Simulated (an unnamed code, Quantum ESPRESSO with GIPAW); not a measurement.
## BaLiF3: from the crystal structure to its NMR spectrum

Wanted: NMR shieldings for each site of BaLiF3.

**The experiment to be reproduced.** 19F isotropic shift -98.2 ppm, in “NMR parameters in alkali, alkaline earth and rare earth fluorides from first principle calculations” (2011; arXiv:1105.1645), quoting earlier work. Shifts are on the scales named with the reference lines below.

Method: DFT, PBE, plane-wave PAW (pslibrary 1.0.0 recipes), scalar-relativistic, GIPAW; a patched development version of the program, in Quantum ESPRESSO with GIPAW 8.0dev (patched build).

## (1) The starting structure

The structure is cubic, space group Pm-3m (No. 221). Conventional cell: a = 3.989 Å, b = 3.989 Å, c = 3.989 Å, α = 90.00°, β = 90.00°, γ = 90.00°. Nearest to Ba lie 12 F at 2.82 Å. Nearest to F lie 2 Li at 1.99 Å and 4 Ba at 2.82 Å. Li has 6 F at 1.99 Å nearest. Farther neighbours and most contacts between anions are not listed.

The cell is a computed entry of the Materials Project.

## (2) The SCF step

The shielding is a linear response of the occupied states, which this run provides. It is converged far beyond what an energy needs, since the response uses the wavefunctions themselves. No empty states are asked for: the response is solved without them. The mesh has a spacing of 0.40 Å⁻¹ at most. The PAW files were made with ld1.x from the pslibrary 1.0.0 recipes, with GIPAW reconstruction switched on.

Contents of scf.in:

```
&control
  calculation = 'scf'
  prefix = 'x'
  outdir = './tmp/'
  pseudo_dir = './'
/
&system
  ibrav = 0
  nat = 5
  ntyp = 3
  ecutwfc = 55
  ecutrho = 330
  nbnd = 17
/
&electrons
  conv_thr = 1.0d-10
  mixing_beta = 0.7
  electron_maxstep = 100
/
ATOMIC_SPECIES
  Ba 137.327 Ba.pbe-spn-kjpaw_psl.1.0.0-gipaw.UPF
  F 18.998 F.pbe-n-kjpaw_psl.1.0.0-gipaw.UPF
  Li 6.940 Li.pbe-sl-kjpaw_psl.1.0.0-gipaw.UPF
CELL_PARAMETERS angstrom
  3.98858164 0.00000000 0.00000000
  0.00000000 3.98858164 0.00000000
  0.00000000 0.00000000 3.98858164
ATOMIC_POSITIONS crystal
  Ba 0.00000000 0.00000000 0.00000000
  F 0.50000000 0.00000000 0.50000000
  F 0.50000000 0.50000000 0.00000000
  F 0.00000000 0.50000000 0.50000000
  Li 0.50000000 0.50000000 0.50000000
K_POINTS automatic
  4 4 4 1 1 1
```

Command:

```console
$ mpirun -np 2 pw.x -nk 2 -in scf.in > scf.out
```

Output:

```text
[...]
as large as its charge; the limit is 4.5
     Functions over the limit replaced by smooth ones with the moment of the charge, as mend_augmentation asks: 4
     This moves results (see INPUT_PW). Waves and levels in the save fit builds from 8.0dev_s219 on
     using ibrav=0 with symmetry is DISCOURAGED, use correct ibrav instead

     bravais-lattice index     =            0
     lattice parameter (alat)  =       7.5373  a.u.
     unit-cell volume          =     428.2053 (a.u.)^3
     number of atoms/cell      =            5
     number of atomic types    =            3
     number of electrons       =        34.00
     number of Kohn-Sham states=           17
     kinetic-energy cutoff     =      55.0000  Ry
     charge density cutoff     =     330.0000  Ry
     scf convergence threshold =      1.0E-10
     mixing beta               =       0.7000
     number of iterations used =            8  plain     mixing
     Exchange-correlation= SLA-PW-PBX-PBC
                           (   1   4   3   4   0   0   0)
[...]
Ba               10.00   137.32700     Ba( 1.00)
     F                 7.00    18.99800     F ( 1.00)
     Li                3.00     6.94000     Li( 1.00)

     48 Sym. Ops., with inversion, found
[...]
number of k points=     4
[...]
Dense  grid:    43387 G-vectors     FFT dimensions: (  45,  45,  45)

     Smooth grid:    23583 G-vectors     FFT dimensions: (  36,  36,  36)

     Check: negative core charge=   -0.000002

     Initial potential from superposition of free atoms

     starting charge      33.9784, renormalised to      34.0000
     Starting wfcs are   22 randomized atomic wfcs

     Self-consistent Calculation

     iteration #  1     ecut=    55.00 Ry     beta= 0.70
     Davidson diagonalization with overlap
     ethr =  1.00E-02,  avg # of iterations =  1.5

     total energy              =    -629.83853785 Ry
     estimated scf accuracy    <       0.54398993 Ry

     iteration #  2     ecut=    55.00 Ry     beta= 0.70
     Davidson diagonalization with overlap
     ethr =  1.60E-03,  avg # of iterations =  3.2

     total energy              =    -630.00379293 Ry
     estimated scf accuracy    <       0.60626729 Ry

     iteration #  3     ecut=    55.00 Ry     beta= 0.70
     Davidson diagonalization with overlap
     ethr =  1.60E-03,  avg # of iterations =  2.0

     total energy              =    -630.11499537 Ry
     estimated scf accuracy    <       0.00330634 Ry

[...]
total energy              =    -630.11956691 Ry
[...]
iteration # 14     ecut=    55.00 Ry     beta= 0.70
     Davidson diagonalization with overlap
     ethr =  1.16E-11,  avg # of iterations =  3.5

     total energy              =    -630.11956691 Ry
     estimated scf accuracy    <          4.6E-10 Ry

     iteration # 15     ecut=    55.00 Ry     beta= 0.70
     Davidson diagonalization with overlap
     ethr =  1.35E-12,  avg # of iterations =  4.0

     End of self-consistent calculation
     [one-electron energies left out]

!    total energy              =    -630.11956691 Ry
     total all-electron energy =    -16886.450715 Ry
     estimated scf accuracy    <          9.1E-12 Ry

     The total energy is the sum of the following terms:
     one-electron contribution =     -62.78810526 Ry
     hartree contribution      =      53.68673914 Ry
     xc contribution           =     -53.09244486 Ry
     ewald contribution        =    -159.53562434 Ry
     one-center paw contrib.   =    -408.39013157 Ry

     convergence has been achieved in  15 iterations
[...]
JOB DONE.
```

Run time: 9.6 s. Hardware: 2 MPI ranks of Arm Neoverse V2, shared host; peak memory 0.31 GiB; 19 s of CPU time.

It converged in 15 cycles to an estimated accuracy of 9e-12 Ry, on 4 irreducible k-points.

## (3) GIPAW: job nmr

The job finds the current that a weak uniform field induces (applied as a long wave, q_gipaw) and the field that this current makes at each nucleus. On atoms with p or d valence electrons much of the paramagnetic part arises close to the nucleus, where the PAW partial waves rebuild the true states. pawproj makes the reconstruction use the PAW data sets' own projectors.

Contents of nmr.in:

```
&inputgipaw
  job = 'nmr'
  prefix = 'x'
  tmp_dir = './tmp/'
  restart_mode = 'from_scratch'
  verbosity = 'low'
  q_gipaw = 0.01
  spline_ps = .true.
  conv_threshold = 1.0d-14
  use_nmr_macroscopic_shape = .true.
  pawproj(1) = .true.
  pawproj(2) = .true.
  pawproj(3) = .true.
/
```

Command:

```console
$ mpirun -np 2 gipaw.x -nk 2 -in nmr.in > nmr.out
```

Output:

```text
[banner, memory and clock lines left out]
[a note of our patched build left out]

     Parallelizing q-star over 1 images

     IMPORTANT: XC functional enforced from input :
     Exchange-correlation= PBE
                           (   1   4   3   4   0   0   0)
     Any further DFT definition will be discarded
     Please, verify this is what you really want

     In Ba.pbe-spn-kjpaw_psl.1.0.0-gipaw.UPF the largest augmentation function (projectors 4 and 5, L = 2) is 15.9 times
     as large as its charge; the limit is 4.5
     Functions over the limit replaced by smooth ones with the moment of the charge, as in the saved run: 4

     Check: negative core charge=   -0.000002
[...]
projs nearly linearly dependent: l=0  n1,n2= 1, 2  s=  0.99046270
[...]
alpha_pv=     81.4354 eV

     spline_ps is .false., expect some extrapolation errors

     q-space interpolation up to    66.00 Rydberg

     GIPAW job: nmr
     NMR macroscopic correction: yes
             0.6667          0.0000          0.0000
             0.0000          0.6667          0.0000
             0.0000          0.0000          0.6667
[...]
Computing the magnetic susceptibility     isolve=0    ethr=  0.1000E-13
     Starting from scratch
     k-point #    1 of     2      pool #  1    cpu time:       1.7
[...]
cdiaghg: 6 of 35 basis vectors are nearly dependent and left out; further cases are not reported
     cdiaghg: 6 of 35 basis vectors are nearly dependent and left out; further cases are not reported

     End of magnetic susceptibility calculation

     f-sum rule (1st term):
           -31.6417          0.0000          0.0000
             0.0000        -31.6417          0.0000
             0.0000          0.0000        -31.6417

     f-sum rule (2nd term):
            -0.8110          0.0000          0.0000
             0.0000         -0.8110          0.0000
             0.0000          0.0000         -0.8110

     f-sum rule (should be   -32.4433):
           -32.4527          0.0000          0.0000
             0.0000        -32.4527          0.0000
             0.0000          0.0000        -32.4527

[... susceptibilities left out ...]
     Contributions to the NMR chemical shifts: -------------------------------

     Macroscopic shape contribution in ppm:                   10.01
            10.0122         -0.0000         -0.0000
            -0.0000         10.0122         -0.0000
            -0.0000         -0.0000         10.0122

     Core contribution in ppm:

     Atom  1  Ba  pos: (  0.000000  0.000000  0.000000)  core sigma:        6129.78
     Atom  2  F   pos: (  0.500000  0.000000  0.500000)  core sigma:         306.42
     Atom  3  F   pos: (  0.500000  0.500000  0.000000)  core sigma:         306.42
     Atom  4  F   pos: (  0.000000  0.500000  0.500000)  core sigma:         306.42
     Atom  5  Li  pos: (  0.500000  0.500000  0.500000)  core sigma:           0.00

     Bare contribution in ppm:

     Atom  1  Ba  pos: (  0.000000  0.000000  0.000000)  bare sigma:         104.19
[...]
Atom  2  F   pos: (  0.500000  0.000000  0.500000)  bare sigma:          76.39
[...]
Atom  3  F   pos: (  0.500000  0.500000  0.000000)  bare sigma:          76.39
[...]
Atom  4  F   pos: (  0.000000  0.500000  0.500000)  bare sigma:          76.39
[...]
Atom  5  Li  pos: (  0.500000  0.500000  0.500000)  bare sigma:          10.20
[...]
Diamagnetic contribution in ppm:

     Atom  1  Ba  pos: (  0.000000  0.000000  0.000000)  dia sigma:         -38.70
[...]
Atom  2  F   pos: (  0.500000  0.000000  0.500000)  dia sigma:          43.05
[...]
Atom  3  F   pos: (  0.500000  0.500000  0.000000)  dia sigma:          43.05
[...]
Atom  4  F   pos: (  0.000000  0.500000  0.500000)  dia sigma:          43.05
[...]
Atom  5  Li  pos: (  0.500000  0.500000  0.500000)  dia sigma:          70.57
[...]
Paramagnetic contribution in ppm:

     Atom  1  Ba  pos: (  0.000000  0.000000  0.000000)  para sigma:       -3326.09
[...]
Atom  2  F   pos: (  0.500000  0.000000  0.500000)  para sigma:         107.38
[...]
Atom  3  F   pos: (  0.500000  0.500000  0.000000)  para sigma:         107.38
[...]
Atom  4  F   pos: (  0.000000  0.500000  0.500000)  para sigma:         107.38
[...]
Atom  5  Li  pos: (  0.500000  0.500000  0.500000)  para sigma:          -1.49
[...]
Paramagnetic US occ-occ contribution in ppm:

     Atom  1  Ba  pos: (  0.000000  0.000000  0.000000)  para_oo sigma:          -9.95
[...]
Atom  2  F   pos: (  0.500000  0.000000  0.500000)  para_oo sigma:           0.61
[...]
Atom  3  F   pos: (  0.500000  0.500000  0.000000)  para_oo sigma:           0.61
[...]
Atom  4  F   pos: (  0.000000  0.500000  0.500000)  para_oo sigma:           0.61
[...]
Atom  5  Li  pos: (  0.500000  0.500000  0.500000)  para_oo sigma:          -0.01
[...]
Paramagnetic US L_R Q_R contribution in ppm:

     Atom  1  Ba  pos: (  0.000000  0.000000  0.000000)  para_lq sigma:        2390.44
[...]
Atom  2  F   pos: (  0.500000  0.000000  0.500000)  para_lq sigma:        -303.55
[...]
Atom  3  F   pos: (  0.500000  0.500000  0.000000)  para_lq sigma:        -303.55
[...]
Atom  4  F   pos: (  0.000000  0.500000  0.500000)  para_lq sigma:        -303.55
[...]
Atom  5  Li  pos: (  0.500000  0.500000  0.500000)  para_lq sigma:          -0.26
[...]
Total NMR chemical shifts in ppm: ---------------------------------------
     (adopting the Simpson convention for anisotropy and asymmetry)-----------

     Atom  1  Ba  pos: (  0.000000  0.000000  0.000000)  Total sigma:        5259.69
          5259.6905         -0.0000          0.0000
            -0.0000       5259.6905          0.0000
             0.0000          0.0000       5259.6905

     Ba      1    anisotropy:     -0.00    eta:    0.0000
[...]
Atom  2  F   pos: (  0.500000  0.000000  0.500000)  Total sigma:         240.31
           283.3505         -0.0000          0.0000
            -0.0000        154.2190         -0.0000
             0.0000         -0.0000        283.3505

     F       2    anisotropy:   -129.13    eta:    0.0000
[...]
Atom  3  F   pos: (  0.500000  0.500000  0.000000)  Total sigma:         240.31
[... its tensor is left out ...]
     Atom  4  F   pos: (  0.000000  0.500000  0.500000)  Total sigma:         240.31
[... its tensor is left out ...]
     Atom  5  Li  pos: (  0.500000  0.500000  0.500000)  Total sigma:          89.02
            89.0228          0.0000         -0.0000
             0.0000         89.0228         -0.0000
            -0.0000          0.0000         89.0228

     Li      5    anisotropy:      0.00    eta:    0.0000
[...]
```

Run time: 38 s. Hardware: 2 MPI ranks; peak memory 0.26 GiB; 76 s of CPU time.

The f-sum rule is met to 0.0094 of 32.4 (0.03 %). Converged shieldings require that this miss be small, but a small miss does not prove them. This build smooths some augmentation functions of the files as it reads them, which, it says, moves results; by how much was not measured here.

From the symmetric part of each tensor, with principal values σ11 ≤ σ22 ≤ σ33: σ_iso is their mean, the span is σ33 − σ11 and the skew 3(σ_iso − σ22)/span. (gipaw.x prints an anisotropy in another convention.)

```tsv
site	atom no.	atoms in cell	σ_iso (ppm)	span (ppm)	skew
Ba	1	1	5250	0	-
F	2	3	230.3	129.1	-1.00
Li	5	1	79.01	0.00	-
```

The printed totals hold a macroscopic shape term of 10.0 ppm, which is taken off the shieldings here and below (some reference lines add a sphere's term back, as they say). It is the term of a spherical sample, from the valence susceptibility, a rough estimate, since the susceptibility converges slowly and lacks part of the PAW terms. Differences within the crystal don't depend on it, but shieldings of different compounds can't be compared to better than a few ppm without it.

Ba and Li sit on cubic site symmetry, where the tensor must be isotropic. An axis of order three or more runs through F, so two principal values coincide and the skew is ±1. In this run the largest span is that of F (site symmetry 4/mmm), with principal values 144.2, 273.3 and 273.3 ppm.

How the isotropic values are made up (ppm). The core part is that of the free atom's core; bare is the current of the smooth valence states; the last two are what the PAW spheres add to the diamagnetic and the paramagnetic current:

```tsv
site	core	bare	reconstruction, dia	reconstruction, para
Ba	6129.8	104.2	-38.7	-945.6
F	306.4	76.4	43.0	-195.6
Li	0.0	10.2	70.6	-1.8
```

## (4) From shieldings to shifts

Spectra are read against a reference compound, and shifts rise as shieldings fall. A slope other than one corrects for the functional's tendency to overstate or understate differences of shielding. For ¹H and ⁷Li, with little paramagnetic shielding, slope and scatter come mostly from geometry, vibration and the shape term.

Shifts follow from reference lines fitted to measured solids with this functional and these files. 19F: δ = (115.5 − σ) / 1.179, zero at CFCl3, fitted to 7 measured values, from BaF2, CdF2, KF, LiF, MgF2, NaF and ZnF2, with a scatter of 6.5 ppm r.m.s. (CaF2 fall off this line, as semilocal functionals put their cations' empty d or f shells too low, and are left out), on σ without the shape term; 7Li: δ = (88.06 − σ), zero at aqueous Li+, fitted to 5 measured values, from Li2O, Li2S, LiBr, LiCl and LiF, with a scatter of 1.1 ppm r.m.s., with σ taken with the shape term of a sphere (10.0 ppm here). Kinds of site that fitted badly were split off after the misses were seen, so the scatter is that of the points kept.

Covalently bonded atoms count as neighbours within 1.18 times the sum of their radii. Otherwise a cation's neighbours lie within 1.2 times its shortest bond (1.3 for large cations, each anion's radius taken off where they differ), and an anion's are the cations that count it.

```tsv
site	atom no.	atoms in cell	surroundings	bonds (Å)	δ_iso (ppm)
Ba	1	1	BaF12	2.820	-
F	2	3	bound to Li2Ba4	1.99 to 2.82	-97.3
Li	5	1	LiF6	1.994	-0.96
```

Simulated spectrum: 19F MAS at 25 kHz, 9.4 T (376.7 MHz), lines broadened by 2 ppm; rigid lattice, with dipolar and J couplings left out. Lines over 1.5 % of the strongest (ppm: area): 35.4: 0.02, -31.0: 0.07, -97.3: 1.00, -163.7: 0.10. Spinning sidebands lie 66.4 ppm apart.

## (5) Cost against result

Each row names what was changed: another cutoff tests the basis; another q tests the long-wave limit.

Changes of σ_iso (ppm) against the run above (PBE, cutoffs 55 and 330 Ry, mesh 4×4×4, 95 s). Times are CPU times of pw.x and gipaw.x together, on 2 MPI ranks of Arm Neoverse V2, shared host; on a shared host they are rough. A run is marked as doubtful where the f-sum miss passes 0.015 electrons, or that much for each three atoms in larger cells (with Tl, Pb, Hg, Bi or Sn a third of that, or a mesh spacing over 0.26 Å⁻¹), or where the susceptibility is unphysically large.

```tsv
run	CPU time	f-sum miss	Ba	F	Li
cutoffs 35 and 330 Ry (marked)	61 s	0.12	+3.4	+4.7	+0.16
q_gipaw 0.003	95 s	0.0094	-0.0	-0.0	-0.00
cutoffs 45 and 330 Ry (coarse on purpose)	91 s	0.0071	+0.2	-0.4	+0.05
```

The largest move is +4.7 ppm, on F, from cutoffs 35 and 330 Ry.

## (6) Calculated and measured

```tsv
quantity	site	measured	calculated	difference
19F isotropic shift (ppm)	F	-98.2	-97.3	+0.9
```

## (7) What came out

| Property | Result |
| --- | --- |
| 19F shift | -97.3 ppm |
| 7Li shift | -0.96 ppm |
| 137Ba shielding without shape term | 5250 ppm |

What this shows: 19F has one site (bound to Li2Ba4), with isotropic shift -97.3 ppm. 7Li has one site (LiF6), with isotropic shift -0.96 ppm. Verdict on the shifts: 19F good, missed by 0.86 ppm at most, within the scatter of its line. A finer mesh and a higher cutoff were not carried through on these files. Spin-orbit coupling is missing, which matters for Ba. The scalar-relativistic files are used with non-relativistic response operators, which weighs most on the heavy atoms' own shieldings. This build of gipaw.x prints that it is not audited and that its numbers are no references by themselves. It also reports spline_ps as false although the input sets it; why was not traced.

[Banner, clock, file and message-heading lines were taken out of the pw.x and gipaw.x logs.]

[Logs are printed without paths, hosts, clocks, repeated set-up lines and the standing remarks that a program may print on its own settings, such as how far it seeks lower states.]

[Hosts, paths, dates, database ids (printed as entryN), source tags and the programs' standing remarks are cut or masked in the printed files.]

[Where no reference line passes its bar on scatter, no shift is given, so a measured shift of this compound may stand uncompared.]
